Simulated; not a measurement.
# Polarisability and absorbance of two-dimensional ZnCl2 (model structure), part 2 of 2

Wanted: the polarisability per area and the absorbance of a ZnCl2 (model structure) sheet. The cell was made here by substitution or stacking, whether or not such a phase is known.

DFT, PBE, plane-wave PAW, default files, scalar-relativistic, independent-particle optical response without local fields.

So far: Set-up; Relaxation.

### 3. Ground state and bands

First the ground state: is it a metal or has it a gap?

This step: DFT, PBE, plane-wave PAW, default files, scalar-relativistic, ground state.

The cell differs from the one that the last finished run ended in (c 29.221 → 17.740 Å).

input.yaml

```yaml
crystal:
  lattice:
    - [3.6012016533, 0.0046545764, 0.0]
    - [1.7925934582, 3.1208632398, 0.0]
    - [0.0, 0.0, 17.74]
  atoms:
    - { symbol: Zn, position: [0.6671709133, 0.6654930167, 0.5] }
    - { symbol: Cl, position: [-6.1827e-06, -0.0011639542, 0.5771039096] }
    - { symbol: Cl, position: [0.3343480093, 0.3321499875, 0.4228960904] }
kpoints:
  mp_grid: { grid: [7, 7, 1] }
  band_path:
    path:
      - [0.0, 0.0, 0.0]
      - [0.0, -0.5, 0.0]
      - [-0.3337112, -0.66668627, 0.0]
      - [-0.5, -0.5, 0.0]
      - [-0.6662888, -0.33331373, 0.0]
      - [-0.5, 0.0, 0.0]
      - [0.0, 0.0, 0.0]
    npoints: 10
scf:
  occupations: { method: fermi_dirac, width: 0.05 }
  n_extra_bands: 7
hamiltonian:
  xc: pbe
  pseudopotentials: { kind: paw }
output:
  forces: true
  stress: true
  populations: true
  write_bands: true
  write_density: true
  write_potential: true
  elf: true
  volumetric_format: npy
```

Started as:

```console
$ dft run input.yaml --threads 4 --pin off --max-ram 8192MiB --backend cpu --events-out ev --progress --plain --runs-dir out
```

Numbers of over 12 decimals in the logs are rounded to 6 here.

Log:

```text
[...]
Crystal: 3 atoms, lattice volume = 199.229 Å³
Basis set: ecut = 420 eV, 3871 PW (Γ), exchange–correlation on 50×50×240 points (8 copies of the dense FFT grid, shifted against one another)
Bands: 20, of which v1, the nominal top of the filled ones, is band 13 counted from 1 (12 counted from 0)
Symmetry: 2 space group operations
[...]
k-points: 25 of 49
[...]
SCF iter   1: F=—  HF=-5481.285320 eV  |F-HF|=—  |Δ(HF+E_count)|=         —  Δρ=8.24e-4  dr2=1.07e-3  ethr=1.77e-3  ⟨swp⟩=7.3  Hψ=3105  notcnv=0  defer=5
[...]
SCF iter   8: F=-5481.287376 eV  HF=-5481.287376 eV  |F-HF|=7.31e-9  |Δ(HF+E_count)|=   3.57e-8  Δρ=1.35e-6  dr2=9.84e-9  ethr=3.85e-10  ⟨swp⟩=17.7  Hψ=4346  notcnv=0
SCF 1 converged in 8 iterations: F = -5481.287376 eV  dr2 = 9.84e-9
[...]
NSCF: frozen V_eff on 61 k-points
SCF converged after 8 iterations
Free energy (F): -5481.287376 eV
[...]
Internal energy: -5481.287376 eV  (E = F + TS)
E sigma→0 (E₀):  -5481.287376 eV
Fermi energy:    -2.094779 eV
[...]
--- Forces (eV/Å), atoms counted from 1 ---
  atom   1  Zn     0.00000000     0.00000000     0.00000000
  atom   2  Cl     0.00156435     0.00001848     0.00026005
  atom   3  Cl    -0.00156435    -0.00001848    -0.00026005
  max |Σ_I F_I| component: 0.00e0 eV/Å
--- Stress (GPa, compression-positive) ---
        0.000924       0.005503       0.003444
        0.005503       0.001696       0.000039
        0.003444       0.000039       0.000651
  P = ⅓ Tr σ = 0.0011 GPa (0.011 kbar)
--- Band table (eV; the first three rows and the last of 25) ---
  k-point 0: bands = [... 9 lower, -4.8082, -4.8056, -4.4034, -4.3971, 0.0795, 2.1442, 3.2152, 3.2661, ... 3 higher]
  k-point 1: bands = [... 9 lower, -5.0614, -4.9799, -4.8695, -4.3901, 0.6175, 2.8050, 3.3316, 3.5433, ... 3 higher]
  k-point 2: bands = [... 9 lower, -5.6102, -5.5384, -4.7848, -4.4340, 0.8169, 2.9830, 4.1721, 4.3477, ... 3 higher]
  k-point 24: bands = [... 9 lower, -6.3072, -5.9044, -4.7419, -4.6376, 0.6361, 3.6618, 4.8638, 5.2415, ... 3 higher]
--- Löwdin populations: 3 sites ---
  site symbol       q [e]
     0     Zn     10.6674
     1     Cl      7.5686
     2     Cl      7.5686
  spilling = 0.007513 (of n_electrons = 26.000000)
```

Run time: 1.2 s. Hardware: 4 threads of AMD EPYC 9R45, shared host; peak memory 0.58 GiB; 4.3 s of CPU time.

Reading the cycles: dr2 is the Hartree energy of the density residual (eV), the measure of convergence; HF is the Harris–Foulkes estimate of the energy, which meets the free energy F at convergence.

Read-outs, printed or worked out from the files:

| Quantity | Value |
| --- | --- |
| free energy | -5481.2874 eV |
| Fermi energy | -2.095 eV |
| gap by band count | 4.467 eV |
| electrons | 26 |
| symmetry operations | 2 |
| gap on the k-mesh | 4.467 eV |
| gap on the path | 4.467 eV |
| least direct gap on the path | 4.477 eV |

There is a gap, 4.47 eV on the path, so no carriers' term is needed.

Electronic bands along the path, in eV, zero at the Fermi level; v1 is the highest filled band, c1 the lowest empty one:

```
  point     v4     v3     v2     v1    c1    c2    c3    c4
      Γ  -2.71  -2.71  -2.31  -2.30  2.17  4.24  5.31  5.36
halfway  -3.37  -3.32  -2.74  -2.32  2.98  5.04  6.03  6.23
      Y  -3.85  -3.73  -2.56  -2.40  2.37  5.13  6.81  7.12
halfway  -4.31  -3.86  -2.70  -2.54  2.82  5.93  6.90  7.42
      H  -4.70  -4.35  -2.69  -2.68  3.11  6.64  6.65  8.02
halfway  -4.31  -3.86  -2.70  -2.54  2.81  5.93  6.89  7.43
      C  -3.85  -3.74  -2.56  -2.40  2.37  5.13  6.81  7.12
halfway  -4.31  -3.86  -2.70  -2.54  2.81  5.93  6.89  7.43
     H1  -4.70  -4.35  -2.69  -2.68  3.11  6.64  6.65  8.02
halfway  -4.31  -3.85  -2.70  -2.55  2.82  5.93  6.90  7.42
      X  -3.84  -3.73  -2.56  -2.39  2.38  5.14  6.82  7.11
halfway  -3.37  -3.32  -2.74  -2.32  2.98  5.04  6.03  6.23
      Γ  -2.71  -2.71  -2.31  -2.30  2.17  4.24  5.31  5.36
```

Electrostatic potential energy in the ca plane at fractional y = 0.332, with atoms of Cl within 0.2 Å of it. With pseudopotentials it is smooth inside the atoms' cores, unlike the true potential.

Ten even steps from '0' (-21 eV) to '9' (4 eV), each cell a mean:
```
99999999999999999998766777799999999999999999
99999999999999999998766677789999999999999999
99999999999999999887777788899999999999999999
99999999999999998411578889999999999999999999
99999999999999996000178999999999999999999999
99999999999999995000168999999999999999999999
99999999999999997300478899999999999999999999
99999999999999999866777888899999999999999999
```
Atoms in or near the plane, at fractional coordinates: Cl at (0.42, 0.33).

Valence density in the ca plane at fractional y = 0.332, with atoms of Cl within 0.2 Å of it. It is the smooth field of the valence electrons, not physical close to the nuclei.

Values in e/Å³, 5 rows by 16 columns, each cell a mean:
```
0.0 0.0 0.0 0.0 0.0 0.0 0.1 0.1 0.3 0.4 0.0 0.0 0.0 0.0 0.0 0.0
0.0 0.0 0.0 0.0 0.0 0.0 0.2 0.2 0.2 0.2 0.0 0.0 0.0 0.0 0.0 0.0
0.0 0.0 0.0 0.0 0.0 0.1 1.1 0.9 0.1 0.0 0.0 0.0 0.0 0.0 0.0 0.0
0.0 0.0 0.0 0.0 0.0 0.1 1.1 1.0 0.1 0.0 0.0 0.0 0.0 0.0 0.0 0.0
0.0 0.0 0.0 0.0 0.0 0.0 0.5 0.4 0.1 0.1 0.0 0.0 0.0 0.0 0.0 0.0
```
Atoms in or near the plane, at fractional coordinates: Cl at (0.42, 0.33).

### 4. Spectrum

With the density converged, the vertical transitions are summed over the zone.

This step: DFT, PBE, plane-wave PAW, default files, scalar-relativistic, independent-particle optical response without local fields.

input.yaml, the sections that differ from step 3:

```yaml
kpoints:
  mp_grid: { grid: [7, 7, 1] }
scf:
  occupations: { method: fixed }
output:
  optics:
    e_range: [0, 15]
    de: 0.05
    sigma: 0.2
    nscf_kmesh: { grid: [18, 18, 1] }
    bands: { spectra_wanted_up_to: 15 }
# crystal, hamiltonian: as in step 3
```

Log:

```text
[...]
Crystal: 3 atoms, lattice volume = 199.229 Å³
Basis set: ecut = 420 eV, 3871 PW (Γ)
Bands: 17, of which v1, the nominal top of the filled ones, is band 13 counted from 1 (12 counted from 0)
Symmetry: 2 space group operations
[...]
k-points: 25 of 49
[...]
SCF iter   1: F=—  HF=-5481.286526 eV  |F-HF|=—  |Δ(HF+E_count)|=         —  Δρ=8.65e-4  dr2=9.08e-4  ethr=1.77e-3  ⟨swp⟩=5.6  Hψ=2348  notcnv=0  defer=46
[...]
SCF iter   9: F=-5481.287411 eV  HF=-5481.287411 eV  |F-HF|=1.82e-12  |Δ(HF+E_count)|=  1.18e-10  Δρ=4.05e-8  dr2=1.22e-12  ethr=1.00e-12  ⟨swp⟩=9.4  Hψ=2470  notcnv=0
SCF 1 converged in 9 iterations: F = -5481.287411 eV  dr2 = 1.22e-12
[...]
output.optics: what the bands over the 47 summed would add to eps1, eps2 and the energy-loss function is held between a lower and an upper bound (8 Lanczos steps). eps1, eps2 and their loss function (loss_summed_bands) are given on every row as the summed bands alone make them. Along an axis, on a row where the two bounds hold the loss function to about 1 % of the greater of itself and 0.5 % of |1/eps|, its cell (loss_completed) is given, with the completed eps1 and eps2 that it is formed of (a cell that is left empty reads nan in the table and null in the record). The two bounds hold it so along every axis on all 301 rows up to 15.000 eV. [rest of the remark cut]
SCF converged after 9 iterations
Free energy (F): -5481.287411 eV
[...]
Internal energy: -5481.287411 eV  (E = F + TS)
E sigma→0 (E₀):  -5481.287411 eV
Fermi energy:    -4.387301 eV
[...]
--- Band table (eV; the first three rows and the last of 25) ---
  k-point 0: bands = [... 9 lower, -4.8082, -4.8056, -4.4034, -4.3971, 0.0796, 2.1444, 3.2095, 3.2686]
  k-point 1: bands = [... 9 lower, -5.0614, -4.9799, -4.8695, -4.3901, 0.6175, 2.8054, 3.3300, 3.5455]
  k-point 2: bands = [... 9 lower, -5.6102, -5.5384, -4.7848, -4.4340, 0.8169, 2.9833, 4.1734, 4.3463]
  k-point 24: bands = [... 9 lower, -6.3071, -5.9044, -4.7419, -4.6376, 0.6362, 3.6618, 4.8641, 5.2418]
```

Elapsed: 18 s, on 4 threads; peak memory 2.2 GiB; 69 s of CPU time.

Read-outs, printed or worked out from the files:

| Property | Result |
| --- | --- |
| static polarisability along x | 1.439 Å |
| onset (0.5 % absorbance, or the direct gap if higher) | 4.700 eV |
| strongest absorbance peak | 7.599 eV |
| peak absorbance | 17.91 % |
| least direct gap on the mesh | 4.477 eV |
| bands summed | 47 |
| spectra valid up to | 19.98 eV |
| program's estimate of the k-sum error in Im epsilon | 0.65 % |
| electrons in the f-sum | 13.67 |

The absorbance of the free sheet, E ∥ x or y has structure finer than the step of the table below, so its rows give means over 0.5 eV, whole bins alone (the curve runs from 0 to 15 eV). Peaks (eV: height): 6.35: 13.6, 7.60: 17.9, 9.25: 12.7, 10.25: 15.0, 11.30: 13.4, 12.65: 9.74.

The absorbance of the free sheet, E ∥ x or y by photon energy; means over each step:

```
photon energy (eV)  absorbance of the free sheet, E ∥ x or y (%)
               4.0                                        5.5e-4
               4.5                                         0.180
               5.0                                          2.26
               5.5                                          3.50
               6.0                                          5.98
               6.5                                          11.7
               7.0                                          8.97
               7.5                                          15.8
               8.0                                          11.6
               8.5                                          6.91
               9.0                                          9.66
               9.5                                          10.9
              10.0                                          12.7
              10.5                                          13.1
              11.0                                          11.4
              11.5                                          11.9
              12.0                                          8.17
              12.5                                          9.08
              13.0                                          7.92
              13.5                                          7.93
              14.0                                          5.66
              14.5                                          6.34
```

The Im polarisability per area, E ∥ x or y has structure finer than the step of the table below, so its rows give means over 0.5 eV, whole bins alone (the curve runs from 0 to 15 eV). Peaks (eV: height): 6.35: 3.93, 7.60: 4.57, 9.25: 2.47, 10.20: 2.73.

Im polarisability per area, E ∥ x or y against photon energy; means over each step:

```
photon energy (eV)  Im polarisability per area, E ∥ x or y (Å)
               4.0                                      2.0e-4
               4.5                                      0.0612
               5.0                                       0.722
               5.5                                        1.04
               6.0                                        1.68
               6.5                                        3.24
               7.0                                        2.22
               7.5                                        3.99
               8.0                                        2.64
               8.5                                        1.37
               9.0                                        1.87
               9.5                                        2.04
              10.0                                        2.29
              10.5                                        2.27
              11.0                                        1.84
              11.5                                        1.86
              12.0                                        1.17
              12.5                                        1.26
              13.0                                        1.04
              13.5                                        1.01
              14.0                                       0.675
              14.5                                       0.734
```

The Re polarisability per area, E ∥ x or y by photon energy:

photon energy (eV), Re polarisability per area, E ∥ x or y (Å) and a bar from the least value:
```
      0.0       1.44 ################
      0.5       1.44 ################
      1.0       1.46 ################
      1.5       1.49 ################
      2.0       1.54 #################
      2.5       1.60 #################
      3.0       1.69 ##################
      3.5       1.82 ##################
      4.0       2.03 ####################
      4.5       2.43 ######################
      5.0       2.88 #########################
      5.5       2.68 ########################
      6.0       3.72 ##############################
      6.5       1.37 ################
      7.0       1.71 ##################
      7.5       1.67 ##################
      8.0      -1.20 
      8.5       0.19 ########
      9.0       0.86 #############
      9.5      -0.03 #######
     10.0       0.52 ###########
     10.5      -0.67 ###
     11.0      -0.34 #####
     11.5      -1.06 #
     12.0      -0.99 #
     12.5      -0.65 ###
     13.0      -0.87 ##
     13.5      -0.87 ##
     14.0      -0.84 ##
     14.5      -0.61 ####
     15.0      -0.88 ##
```

### 5. Static response with local fields

Perturbation theory gives the static response with local fields and the functional's kernel, and it needs no empty bands.

This step: DFT, PBE, plane-wave PAW, default files, scalar-relativistic, static field response by perturbation theory with local fields.

input.yaml, the sections that differ from step 4:

```yaml
crystal:
  lattice:
    - [3.6012016533, 0.0046545764, 0.0]
    - [1.7925934582, 3.1208632398, 0.0]
    - [0.0, 0.0, 17.74]
  atoms:
    - { symbol: Zn, position: [0.6671709133, 0.6654930167, 0.5] }
    - { symbol: Cl, position: [-6.1827e-06, -0.0011639542, 0.5771039096] }
    - { symbol: Cl, position: [0.3343480093, 0.3321499875, 0.4228960904] }
  periodic: [true, true, false]
dielectric: {}
# kpoints, scf, hamiltonian: as in step 4
# output: removed
```

Log:

```text
[...]
Warning: crystal.symmetry: narrowed to the stabiliser of the run's FFT grids — unitary ops 2 → 1. A dielectric: run reduces its k-points by its symmetry operations and, unless it solves one direction alone, fills in the field directions that it does not solve by them, which is exact only for operations that map its FFT grids onto themselves: under any other, a row that it fills in would bear another direction's share of the grids' error, or an atom's Born charges a like atom's. Excluded: 1 operation. The run can therefore solve more perturbations, solve them on more k-points, or both, and cost more. [rest of the remark cut]
[...]
Crystal: 3 atoms, lattice volume = 328.732 Å³
Basis set: ecut = 420 eV, 6357 PW (Γ), exchange–correlation on 50×50×400 points (8 copies of the dense FFT grid, shifted against one another)
Bands: 17, of which v1, the nominal top of the filled ones, is band 13 counted from 1 (12 counted from 0)
Symmetry: 2 space group operations
k-points: 25 of 49 (irreducible under 1 space group operation, time reversal used)
[...]
SCF iter   1: F=—  HF=-5481.286428 eV  |F-HF|=—  |Δ(HF+E_count)|=         —  Δρ=6.30e-4  dr2=7.90e-4  ethr=1.77e-3  ⟨swp⟩=7.3  Hψ=2729  notcnv=0  defer=44
[...]
SCF iter   9: F=-5481.287372 eV  HF=-5481.287372 eV  |F-HF|=1.02e-10  |Δ(HF+E_count)|=   2.18e-9  Δρ=7.75e-8  dr2=1.51e-11  ethr=1.00e-12  ⟨swp⟩=20.2  Hψ=3292  notcnv=0
SCF 1 converged in 9 iterations: F = -5481.287372 eV  dr2 = 1.51e-11
[...]
DFPT response loops at Γ: preconditioner auto → none (the input reference at scf.mixing.eps_inf says where Resta's filter doesn't serve); β = 0.50; Broyden in place of MSR1
── the response to a field inside a basis, on 8×8×1 k-points: an SCF that follows is theirs, and a resumed run solves both again ──
Bands: 14, of which v1, the nominal top of the filled ones, is band 13 counted from 1 (12 counted from 0)
k-points: 32 of 64 (irreducible under 1 space group operation, time reversal used)
[...]
Eigensolver: Dense (32 Hₖ)
SCF iter   1: F=—  HF=-5481.284497 eV  |F-HF|=—  |Δ(HF+E_count)|=         —  Δρ=8.54e-5  dr2=7.20e-6  ethr=1.00e-1
[...]
SCF iter   4: F=-5481.284500 eV  HF=-5481.284500 eV  |F-HF|=3.02e-8  |Δ(HF+E_count)|=   2.30e-6  Δρ=3.49e-6  dr2=5.08e-8  ethr=1.37e-8
SCF 1 converged in 4 iterations: F = -5481.284500 eV  dr2 = 5.08e-8
[...]
SCF converged after 9 iterations
Free energy (F): -5481.287372 eV
[...]
Internal energy: -5481.287372 eV  (E = F + TS)
E sigma→0 (E₀):  -5481.287372 eV
Fermi energy:    -7.885626 eV
[...]
--- Band table (eV; the first three rows and the last of 25) ---
  k-point 0: bands = [... 9 lower, -8.3065, -8.3039, -7.9017, -7.8954, -3.4188, -1.3544 (-1.3544°), -0.3006, -0.2129]
  k-point 1: bands = [... 9 lower, -8.5597, -8.4783, -8.3678, -7.8884, -2.8808, -0.6945 (-0.6945°), -0.1348, -0.0088]
  k-point 2: bands = [... 9 lower, -9.1085, -9.0367, -8.2832, -7.9323, -2.6814, -0.5150 (-0.5150°), 0.6583, 0.8725]
  k-point 24: bands = [... 9 lower, -9.8055, -9.4027, -8.2402, -8.1359, -2.8621, 0.1635, 1.3655, 1.7431]
  ° read free of the cell's end (the report's vacuum.weakly_bound_levels)
--- Dielectric response (ions clamped): 3 representative field directions + reference, inside a basis on a mesh of 64 k-points (Σ response iterations 18) ---
  ε∞ (high-frequency dielectric tensor):
        1.557270     0.000156     0.000039
        0.000156     1.557308    -0.000000
        0.000039    -0.000000     1.135646
  α∞ (the layer's polarisability for a field applied outside it; Å, Gaussian; ε∞ is over the cell's 29.271 Å):
        1.298068     0.000362     0.000090
        0.000362     1.298157    -0.000000
        0.000090    -0.000000     0.315964
  Born effective charges Z* (e; rows j = field, columns β = displacement):
    site 0:
         2.68363    0.00019   -0.00025
         0.00020    2.68345   -0.00011
         0.00007   -0.00011    0.48463
    site 1:
        -1.34181   -0.00010    0.00013
        -0.00010   -1.34172    0.00006
        -0.00003    0.00005   -0.24232
    site 2:
        -1.34181   -0.00010    0.00013
        -0.00010   -1.34172    0.00006
        -0.00003    0.00005   -0.24232
  Z* charge neutrality: 2.724e-3 e pre-enforcement
  solved inside a basis spanned on kpoints, on 8×8×1 k-points, its susceptibility summed on 12×12×1: ε∞ is read to err by 2.4e-3, Z* by 1.5e-2 e (field_mesh: kpoints solves on kpoints); Z* is corrected for what the basis lacks
```

The job ended after 14 s (4 threads; peak memory 1.2 GiB).

Read-outs, printed or worked out from the files:

- static polarisability along x: 1.298 Å

Polarisability per area with local fields (Å):

```
1.30 0.00 0.00
0.00 1.30 0.00
0.00 0.00 0.32
```

Diagonal elements. Born, by row:

```
atom  Z*xx (e)  Z*yy (e)  Z*zz (e)
 Zn1     2.684     2.683     0.485
 Cl2    -1.342    -1.342    -0.242
 Cl3    -1.342    -1.342    -0.242
```

The principal values of the polarisability per area with local fields are 0.32, 1.30 and 1.30 Å.

### 6. Summary of results

```yaml
gap_on_the_path: 4.47 eV
least_direct_gap_on_the_path: 4.48 eV
static_polarisability_along_x: 1.44 Å
onset_0p5_absorbance_or_the_direct_gap_if_higher: 4.70 eV
strongest_absorbance_peak: 7.60 eV
peak_absorbance: 17.9 %
static_polarisability_along_x_static_response_with_local_fields: 1.30 Å
```

At this level (PBE, independent particles) the ZnCl2 sheet has a static in-plane polarisability of 1.44 Å (1.30 Å with local fields) and absorbs 0.0 % of green light at normal incidence. The gap on the path, 4.47 eV, is indirect by a hair: the least direct gap lies 10 meV higher. In the base run the highest peak of the absorbance is 17.9 % of normally incident light, at 7.60 eV (E ∥ x, up to 15 eV). With local fields and the functional's kernel the static response is 1.30 against 1.44 for independent particles (-10 %). In the base spectrum excitons and phonon-assisted transitions are missing, and so are local fields; PBE gaps are as a rule too small, which pulls the onset down and the polarisability up. In the base run ε includes the program's bounded estimate of what the bands above those summed add. In the base run the cell is 17.7 Å high, and the in-plane polarisability is (ε − 1) times that height over 4π; a run in another cell uses its own height.

[Logs are printed without paths, hosts, clocks, repeated set-up lines and the standing remarks that a program may print on its own settings, such as how far it seeks lower states.]

[Hosts, paths, dates, database ids (printed as entryN), source tags and the programs' standing remarks are cut or masked in the printed files.]
